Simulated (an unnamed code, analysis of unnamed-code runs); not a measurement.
# MgH2 (P4_2/mnm):V_H, energy along the line between two charge states (+1/0), part 2 of 2

Aim: the energy curves of two charge states of V_H in MgH2 (P4_2/mnm) along the line between their structures, and what follows for transitions and capture. Model: a cell of 96 host atoms with 1 H taken out, both states relaxed beforehand.

unnamed code; plane-wave PAW DFT, PBEsol; two charge states of a defect supercell on the line between their minima, with what follows for optical transitions and capture.

So far. Step 3 (Points between and beyond the minima): On a common scale the upper curve is charge +1 with an electron at the conduction bottom, so its minimum is set 1.08 eV (gap less level) over that of charge 0. Step 4 (The curves put together): ΔQ = 2.561 amu½ Å, ΔR = 0.677 Å, so the mode's mass is 14.3 amu. Point groups read at 0.1 Å tolerance: mm2 (lower state), mm2 (upper state).

**6. Orbitals for the electron–phonon coupling**

Level of this step: plane-wave DFT on norm-conserving files, PBEsol; tight single point of a defect supercell with an export of orbitals (unnamed code).

The coupling needs overlaps of orbitals at neighbouring structures, which the program takes from norm-conserving runs with a tight threshold. They are made at the minimum of charge 0, the less charged state, and at four steps along the line, two short and two twice as long. The cutoff is set under the files' recommended 1143 eV to save time; its effect on the coupling is not tested here.

The input cc1.nc0/input.yaml has the atoms of cc1.q0_M1.l0/input.yaml; these sections differ:

```yaml
crystal:
  symmetry: { detect: false }
basis:
  xc_grid: 2
  ecutwfc: 820
hamiltonian:
  xc: pbesol
  pseudopotentials: { kind: nc }
scf:
  occupations: { method: fermi_dirac, width: 0.01 }
  max_iter: 120
  lower_state_search: "off"
  n_extra_bands: 71
  convergence: { dr2_threshold: "1.0e-12 eV" }
output:
  orbitals: { bands: [v30, c30], seedname: "../cc1.nc0" }
  eigenstates: { localisation: true }
checkpoint:
  write: "../cc1.nc0.run"
  compress: false
  write_wavefunctions: true
  write_every: 100000
```

Left out against it: crystal.host.

The run is started by

```console
$ dft run input.yaml --threads 4 --pin off --max-ram 7536MiB --backend cpu --events-out ev --progress --plain --runs-dir out
```

Numbers of over 12 decimals in the logs are rounded to 6 here.

The program printed:

```text
[...]
Warning: basis.ecutwfc = 820 eV is below the records' recommended 1142.878222 eV, and the density's cutoff is lower with it unless basis.ecutrho_ratio is high enough to keep the records' density cutoff: compare with a run at a higher cutoff
Warning: the band count 263 (scf.n_extra_bands) hosts the net moment |M| = 1.0000 μB (N_el = 383) but caps the reachable moment at 2·n_bands − N_el = 143.0000 μB, below the 287 bands that the automatic rule leaves for it — a moment growing past the seed, or [...]
[...]
Crystal: 95 atoms, lattice volume = 964.652 Å³
Basis set: ecut = 820 eV, 51381 PW (Γ), exchange–correlation on 216×216×240 points (8 copies of the dense FFT grid, shifted against one another)
Bands: 263, of which v1, the nominal top of the filled ones, is band 192 counted from 1 (191 counted from 0)
Symmetry: 1 space group operations
k-points: 1
[...]
Starting moments: Σ|m| = 1 μB on 95 of 95 sites
[...]
SCF iter   1: F=—  HF=-52648.449424 eV  |F-HF|=—  |Δ(HF+E_count)|=         —  Δρ=4.54e-2 (↑4.53e-2 ↓4.54e-2)  dr2=5.95e1  dr2_m=4.63e-2  M=1.000 μB ∫|m|=1.030 μB  β_m=0.30  ethr=3.10e-3  ⟨swp⟩=6.0  Hψ=2068  notcnv=0  defer=60
[...]
SCF iter  11: F=-52626.436952 eV  HF=-52626.436952 eV  |F-HF|=7.28e-12  |Δ(HF+E_count)|=  2.18e-11  Δρ=5.27e-9 (↑5.01e-9 ↓5.27e-9)  dr2=3.59e-13  dr2_m=1.81e-14  M=1.000 μB ∫|m|=1.055 μB  ethr=1.00e-12  ⟨swp⟩=23.0  Hψ=4505  notcnv=0
Converged-ψ floor refinement (derivative, response, wavefunction or occupation consumer): ⟨swp⟩=9.0  Hψ=1852  notcnv=0
SCF 1 converged in 11 iterations: F = -52626.436952 eV  dr2 = 3.59e-13
SCF converged after 11 iterations
[...]
Magnetization: 1.0000 μB (192.0000 up, 191.0000 down)
Absolute magnetization: 1.0552 μB (∫|ρ↑−ρ↓|)
[...]
Per-site moments (μB) at R_I (Å): [(0.000899083, 0.795417), (0.000351584, 0.792847), (0.000104228, 0.796037), [... 92 left out ...]
Free energy (F): -52626.436952 eV
[...]
Internal energy: -52626.436952 eV  (E = F + TS)
E sigma→0 (E₀):  -52626.436952 eV
Fermi energy:    4.646465 (↑ 4.851941, ↓ 3.522445) eV
[...]
--- Band table (eV) ---
[...]
```

Wall time 22 s (4 threads of Intel Xeon 6975P-C (Granite Rapids), shared host); peak memory 3.5 GiB.

Levels next to the filling edge (bands from 0):

```csv
spin,band,energy (eV),occupation,spread over (atoms)
down,185,1.625,1.00,34.1
down,186,1.627,1.00,33.7
down,187,1.628,1.00,26.0
down,188,1.629,1.00,29.8
down,189,1.827,1.00,37.1
down,190,1.863,1.00,39.3
down,191,5.182,0.00,17.6
down,192,5.627,0.00,75.0
down,193,5.641,0.00,71.8
down,194,5.855,0.00,86.1
down,195,5.858,0.00,84.7
up,186,1.616,1.00,33.9
up,187,1.623,1.00,26.1
up,188,1.623,1.00,26.2
up,189,1.818,1.00,36.6
up,190,1.852,1.00,39.3
up,191,4.111,1.00,12.5
up,192,5.598,0.00,75.1
up,193,5.603,0.00,74.7
up,194,5.822,0.00,86.2
up,195,5.823,0.00,86.2
up,196,6.356,0.00,78.6
```

The displaced runs:

```csv
Q (amu½ Å),outcome,energy less the first (meV),time
-0.1739,converged,3.40,24 s
-0.0870,converged,0.82,23 s
0.0870,converged,0.91,23 s
0.1739,converged,3.52,22 s
```

**7. The coupling**

The slope of the matrix element between the defect level and the band-edge states, along the line, is the coupling that drives capture.

Input file cc1.yaml:

```yaml
reference: cc1.nc0.orbitals
displaced: [cc1.nc1.orbitals, cc1.nc2.orbitals, cc1.nc3.orbitals, cc1.nc4.orbitals]
states: [v8, c8]
```

The run is started by

```console
$ dft overlap-orbitals cc1.yaml
```

The program printed:

```text
5 exports of 60 bands, 1 k-points, 2 spin channels
  cc1.nc1.orbitals: displacement 0.0460 Å, of one atom 0.0200 Å at most, of the centre of mass 0.0000 Å (removed); Q -0.17394 amu^1/2 Å
[...]
electron–phonon couplings W at the reference, in eV/(amu^1/2 Å), by a polynomial of degree 3 in Q (geometries fitted: 4); the fit error is an estimate, the difference from a quadratic fit; collinearity error 4.4e-8
spin up, k-point 0 (0.0000, 0.0000, 0.0000)
  state  energy (eV)  occupation  completeness       dE/dQ
  v8          1.6130      1.0000      0.999968     0.02156
  v7          1.6149      1.0000      0.999978    -0.00099
  v6          1.6156      1.0000      0.999989    -0.00266
  v5          1.6225      1.0000      0.999987    -0.01487
  v4          1.6235      1.0000      0.999988    -0.01890
  v3          1.8181      1.0000      0.999966    -0.03201
  v2          1.8516      1.0000      0.999976    -0.00006
  v1          4.1109      1.0000      0.999659     0.54112
  c1          5.5975      0.0000      0.999947    -0.00040
  c2          5.6033      0.0000      0.999961     0.00142
[...]
pair         difference (eV)         |W| |W corrected|   fit error   |W| (eV per Å of the norm)  derivative coupling of corrected W (1/(amu^1/2 Å))
  v3 c6                 5.0977    0.052200      0.049777    0.000020                     0.197563             0.009765
  c4 c7                 1.1259    0.045301      0.046166    0.000039                     0.171453             0.041005
  v3 v1                 2.2928    0.045120      0.045053    0.000022                     0.170770             0.019649
[...]
largest fit error between levels: 0.000049 eV/(amu^1/2 Å)
spin down, k-point 0 (0.0000, 0.0000, 0.0000)
  state  energy (eV)  occupation  completeness       dE/dQ
[...]
v4          1.6287      1.0000      0.999984     0.00456
  v3          1.8272      1.0000      0.999967    -0.03277
  v2          1.8625      1.0000      0.999975     0.00035
  v1          5.1821      0.0000      0.999665     0.44950
[...]
c5          6.3887      0.0000      0.999957    -0.00944
  c6          6.9350      0.0000      0.999938    -0.00732
  c7          6.9609      0.0000      0.999981    -0.00727
  c8          6.9730      0.0000      0.999974    -0.01078
[...]
largest fit error between levels: 0.000045 eV/(amu^1/2 Å)
written to cc1.orbital_overlaps
```

Elapsed: 0.41 s, on 4 threads.

W = d⟨defect|H|band⟩/dQ in eV amu⁻½ Å⁻¹, root mean square over the states named: the first spread-out states under and over the defect level, with partners within 0.06 eV, five at most; they need not be the host's band edges:

```csv
carrier,spin,defect level,edge states,|W|,|W| with the projectors' correction,fit error,slope of the defect level (same unit)
hole,up,v1,v2 v3,0.0319,0.0319,1.6e-5,0.541
electron,up,v1,c1 c2,0.0299,0.0310,9.0e-6,0.541
```

The largest couplings of the defect level to single states of the window: v3 (-2.29 eV) 0.045, c2 (+1.49 eV) 0.044, c6 (+2.81 eV) 0.032, v5 (-2.49 eV) 0.018, c8 (+2.84 eV) 0.0021.

**8. Masses of the carriers**

A charged centre draws or repels the carrier, by a factor that depends on its mass.

Input file masses/input.yaml:

```yaml
crystal:
  lattice:
    - [4.4771851529, 0.0, 0.0]
    - [0.0, 4.4771851529, 0.0]
    - [0.0, 0.0, 3.0077406997]
  atoms:
    - { symbol: Mg, position: [0.5, 0.5, 0.5] }
    - { symbol: Mg, position: [0.0, 0.0, 0.0] }
    - { symbol: H, position: [0.6955437503, 0.6955437503, 0.0] }
    - { symbol: H, position: [0.8044562497, 0.1955437503, 0.5] }
    - { symbol: H, position: [0.3044562497, 0.3044562497, 0.0] }
    - { symbol: H, position: [0.1955437503, 0.8044562497, 0.5] }
basis:
  ecutwfc: 420
  xc_grid: 2
hamiltonian:
  xc: pbesol
kpoints:
  mp_grid: { grid: [6, 6, 9] }
scf:
  occupations: { method: fixed }
  n_extra_bands: 6
  self_checks: high
output:
  eigenstates:
    kpoints:
      - [0.153646, 0.15625, -0.067708]
      - [0.17502298, 0.15625, -0.067708]
      - [0.13226902, 0.15625, -0.067708]
      - [0.153646, 0.17762698, -0.067708]
      - [0.153646, 0.13487302, -0.067708]
      - [0.153646, 0.15625, -0.0533471]
      - [0.153646, 0.15625, -0.0820689]
      - [0.398438, 0.398438, -0.5]
      - [0.41981498, 0.398438, -0.5]
      - [0.37706102, 0.398438, -0.5]
      - [0.398438, 0.41981498, -0.5]
      - [0.398438, 0.37706102, -0.5]
      - [0.398438, 0.398438, -0.4856391]
      - [0.398438, 0.398438, -0.5143609]
checkpoint:
  read: "../edges.run"
```

The run is started by

```console
$ dft run input.yaml --threads 4 --pin off --max-ram 7536MiB --backend cpu --events-out ev --progress --plain --runs-dir out
```

The program printed:

```text
[...]
Crystal: 6 atoms, lattice volume = 60.291 Å³
Basis set: ecut = 420 eV, 1187 PW (Γ), exchange–correlation on 60×60×48 points (8 copies of the dense FFT grid, shifted against one another)
Bands: 18, of which v1, the nominal top of the filled ones, is band 12 counted from 1 (11 counted from 0)
Symmetry: 16 space group operations
[...]
k-points: 50 of 324
[...]
SCF 1 converged in 2 iterations: F = -3887.787055 eV  dr2 = 1.12e-11
[...]
NSCF: frozen V_eff on 14 k-points
SCF converged after 2 iterations
Free energy (F): -3887.787055 eV
[...]
Internal energy: -3887.787055 eV  (E = F + TS)
E sigma→0 (E₀):  -3887.787055 eV
Fermi energy:    1.995358 eV
[...]
--- Band table (eV; the first three rows and the last of 50) ---
[...]
[... further k-points left out ...]
```

The job ended after 0.39 s (4 threads; peak memory 0.47 GiB).

Second differences of the edge levels at 0.03 Å⁻¹, averaged as inverse masses over directions and degenerate bands, give 0.47 mₑ for electrons and 0.95 mₑ for holes (no spin–orbit coupling). They enter the Sommerfeld factor and the thermal velocity alone.

**9. Capture of an electron, charge +1 to 0**

The curves, the energy released (gap less level) and the coupling give the rate of capture by emission of many phonons. The lines are broadened by 0.8 of the final state's quantum from a parabola through all points (the command fits its own curves, starred points included); the degeneracy counts equivalent final structures from the two point groups; the ions beyond the cell enter as one more mode, at the host's longitudinal optical energy from its linear-response run.

Input file cc1.electron.yaml:

```yaml
curves:
  runs:
    initial: [cc1.qp1.lm1.run, cc1.qp1.lm0.5.run, cc1.qp1.l0.run, cc1.qp1.l0.25.run, cc1.qp1.l0.5.run, cc1.qp1.l0.75.run, cc1.qp1.l1.run, cc1.qp1.l1.5.run, cc1.qp1.l2.run]
    final: [cc1.q0_M1.lm1.run, cc1.q0_M1.lm0.5.run, cc1.q0_M1.l0.run, cc1.q0_M1.l0.25.run, cc1.q0_M1.l0.5.run, cc1.q0_M1.l0.75.run, cc1.q0_M1.l1.run, cc1.q0_M1.l1.5.run, cc1.q0_M1.l2.run]
    polar_host:
      electronic_epsilon: 4.18
      static_epsilon: 10.63
      phonon_energy: "134.9 meV"
energy_released: "1.076 eV"
coupling: 0.031
coupling_at: final
degeneracy: 1
carrier:
  effective_mass: 0.473
  charge_ratio: -1
  epsilon: 10.63
temperatures: [77, 250, 300, 350, 400, 500]
broadening: "19.7 meV"
```

The run is started by

```console
$ dft capture-carriers cc1.electron.yaml
```

The program printed:

```text
initial          Q = 2.5709 u^1/2 Å, phonon energy 0.02996 eV, fitted to 0.00186 eV r.m.s.
final            Q = 0.3625 u^1/2 Å, phonon energy 0.02529 eV, fitted to 0.10713 eV r.m.s.
crossing         Q = 5.3611 u^1/2 Å, 0.8357 eV over the initial minimum, past the computed points
off the line     0.0000 u^1/2 Å at the most
beyond the cell  phonon energy 0.13490 eV, Huang–Rhys factor 2.2647, in the rates and not in the crossing
volume           964.65 Å^3
   T (K)   rate (1/s)   Sommerfeld   C (cm^3/s)     σ (cm^2)
    77.0    1.8749e13     2.0771e1    3.7567e-7   4.3665e-14
   250.0    2.1415e13     1.1533e1    2.3826e-7   1.5369e-14
   300.0    2.2501e13     1.0532e1    2.2860e-7   1.3461e-14
   350.0    2.3653e13     9.7547e0    2.2258e-7   1.2134e-14
   400.0    2.4853e13     9.1291e0    2.1887e-7   1.1162e-14
   500.0    2.7313e13     8.1748e0    2.1539e-7   9.8245e-15
note: cc1.q0_M1.l0.run: stability_check_not_made
```

Elapsed: 0.3 s, on 4 threads.

The same call with one choice changed, at 300 K:

```csv
change,C (cm³/s),ratio to the first
none,2.29e-07,1
a broadening of 1.2 phonon quanta,2.30e-07,1.0
no polar mode of the host,2.53e-13,1.1e-6
"1.276 eV released, off the level's value on purpose (wrong on purpose)",6.32e-08,0.28
```

The fitted parabolas miss points or take in starred ones, and a rate that needs many phonons depends steeply on them.

**10. Capture of a hole, charge 0 to +1**

The curves, the energy released (the level) and the coupling give the rate of capture by emission of many phonons. The lines are broadened by 0.8 of the final state's quantum from a parabola through all points (the command fits its own curves, starred points included); the degeneracy counts equivalent final structures from the two point groups; the ions beyond the cell enter as one more mode, at the host's longitudinal optical energy from its linear-response run.

Input file cc1.hole.yaml:

```yaml
curves:
  runs:
    initial: [cc1.q0_M1.lm1.run, cc1.q0_M1.lm0.5.run, cc1.q0_M1.l0.run, cc1.q0_M1.l0.25.run, cc1.q0_M1.l0.5.run, cc1.q0_M1.l0.75.run, cc1.q0_M1.l1.run, cc1.q0_M1.l1.5.run, cc1.q0_M1.l2.run]
    final: [cc1.qp1.lm1.run, cc1.qp1.lm0.5.run, cc1.qp1.l0.run, cc1.qp1.l0.25.run, cc1.qp1.l0.5.run, cc1.qp1.l0.75.run, cc1.qp1.l1.run, cc1.qp1.l1.5.run, cc1.qp1.l2.run]
    polar_host:
      electronic_epsilon: 4.18
      static_epsilon: 10.63
      phonon_energy: "134.9 meV"
energy_released: "2.398 eV"
coupling: 0.0319
coupling_at: initial
degeneracy: 1
carrier:
  effective_mass: 0.954
  charge_ratio: 0
  epsilon: 10.63
temperatures: [77, 100, 200, 300, 400, 600]
broadening: "24.0 meV"
```

The run is started by

```console
$ dft capture-carriers cc1.hole.yaml
```

The program printed:

```text
initial          Q = 2.1990 u^1/2 Å, phonon energy 0.02529 eV, fitted to 0.10713 eV r.m.s.
final            Q = -0.0094 u^1/2 Å, phonon energy 0.02996 eV, fitted to 0.00186 eV r.m.s.
[...]
off the line     0.0000 u^1/2 Å at the most
[...]
volume           964.65 Å^3
   T (K)   rate (1/s)   Sommerfeld   C (cm^3/s)     σ (cm^2)
    77.0     3.6502e7     1.0000e0   3.5212e-14   5.8124e-21
   100.0     4.4473e7     1.0000e0   4.2901e-14   6.2142e-21
   200.0     1.6294e8     1.0000e0   1.5718e-13   1.6099e-20
   300.0     6.4432e8     1.0000e0   6.2154e-13   5.1979e-20
   400.0     2.2416e9     1.0000e0   2.1624e-12   1.5661e-19
   600.0    1.6582e10     1.0000e0   1.5996e-11   9.4589e-19
note: cc1.q0_M1.l0.run: stability_check_not_made
```

Wall time 0.4 s (4 threads).

The same call with one choice changed, at 300 K:

```csv
change,C (cm³/s),ratio to the first
none,6.22e-13,1
a broadening of 0.1 phonon quanta (wrong on purpose),6.00e-13,0.97
no polar mode of the host,6.22e-19,1.0e-6
"2.598 eV released, off the level's value on purpose (wrong on purpose)",7.67e-14,0.12
```

The fitted parabolas miss points or take in starred ones, and a rate that needs many phonons depends steeply on them.

**11. What came out**

| Property | Result |
| --- | --- |
| level (plus 1/0) above the valence top | 2.40 eV |
| ΔQ | 2.56 amu½ Å |
| relaxation energy of charge plus 1 | 0.70 eV |
| relaxation energy of charge 0 | 0.60 eV |
| effective phonon of charge 0 | 31 meV |
| Huang–Rhys factor of charge 0 | 19.8 |
| vertical level, plus 1 to 0 | 3.28 eV above the valence top |
| vertical level, 0 to plus 1 | 1.41 eV above the valence top |
| coupling to the filled band states v2 v3 | 0.032 eV amu⁻½ Å⁻¹ |
| coupling to the empty band states c1 c2 | 0.031 eV amu⁻½ Å⁻¹ |

In words: A change of charge +1/0 moves the atoms by ΔQ = 2.56 amu½ Å and the cell's lattice takes up 0.70 eV (charge +1) and 0.60 eV (charge 0). From the lower to the upper state's minimum the largest moves are 0.26 to 0.29 Å, by 3 Mg atoms, 1.9 to 2.0 Å from the defect's centre. One parabola misses the points of the lower curve by much, through anharmonicity or a point on another state, so phonon energy and S are rough. From the cell's curves alone, an electron falling from the conduction bottom emits at 0.47 eV, and lifting it back takes 1.78 eV. For 0 to +1, the corrected one-particle levels (2.15 and 0.85 eV) miss the vertical level from total energies (1.41 eV) by up to 0.74 eV; PBEsol's curvature in the occupation and the error of the finite-size corrections both go into that miss. With the corrections the emission is 0.20 eV, not 0.47: the difference comes from what the ions beyond the cell would take up later and the corrections and alignments at the two structures. The electron coefficient changes by a factor of 1.0 with a broadening of 1.2 phonon quanta and 1.1e-6 with no polar mode of the host. The command's parabolas miss the computed points by half a phonon quantum or more, or take in starred points, so crossing and rate of the electron are rough. Capture of an electron releases 1.08 eV; the fitted curves cross only beyond the computed points (the host's polar mode, which takes up energy too, isn't in these curves), and C is 2.3e-07 cm³/s at 300 K: an efficient trap (1e-9 cm³/s and more). The hole coefficient changes by a factor of 1.0e-6 with no polar mode of the host. The command's parabolas miss the computed points by half a phonon quantum or more, or take in starred points, so crossing and rate of the hole are rough. Capture of a hole releases 2.40 eV; the fitted curves cross only beyond the computed points (the host's polar mode, which takes up energy too, isn't in these curves), and C is 6.2e-13 cm³/s at 300 K: of the order of radiative capture (about 1e-13 cm³/s). The band states that the cell holds at the zone centre lie 0.26 eV farther apart than the gap, either because an edge doesn't fold onto this point or because the defect and the small cell push them apart; a coupling or rate may be that of a state off the edge. One coordinate stands for all modes. Where the curves cross high up or not at all, a rate falls steeply with the energy released, so the functional's gap error can move it by orders of magnitude. Ions beyond the cell can't answer the change of charge, so relaxation energies and S on the line, which come from uncorrected cell energies, are too small in ionic hosts, in small cells by a factor that can pass two. The runs told in this session's steps took 4 min of wall time together, on 4 threads. Limits: sampling at the zone centre alone can move energies of charged and open-shell states by tenths of an eV or more in cells of this size; PBEsol makes the gap too small and tends to spread out bound carriers.

[Logs are printed without paths, hosts, clocks, repeated set-up lines and the standing remarks that a program may print on its own settings, such as how far it seeks lower states.]

[Hosts, paths, dates, database ids (printed as entryN), source tags and the programs' standing remarks are cut or masked in the printed files.]

[For some hosts the program warned that the k-mesh of the response run may be too coarse for force constants and the static dielectric constant; such warnings are not shown here.]
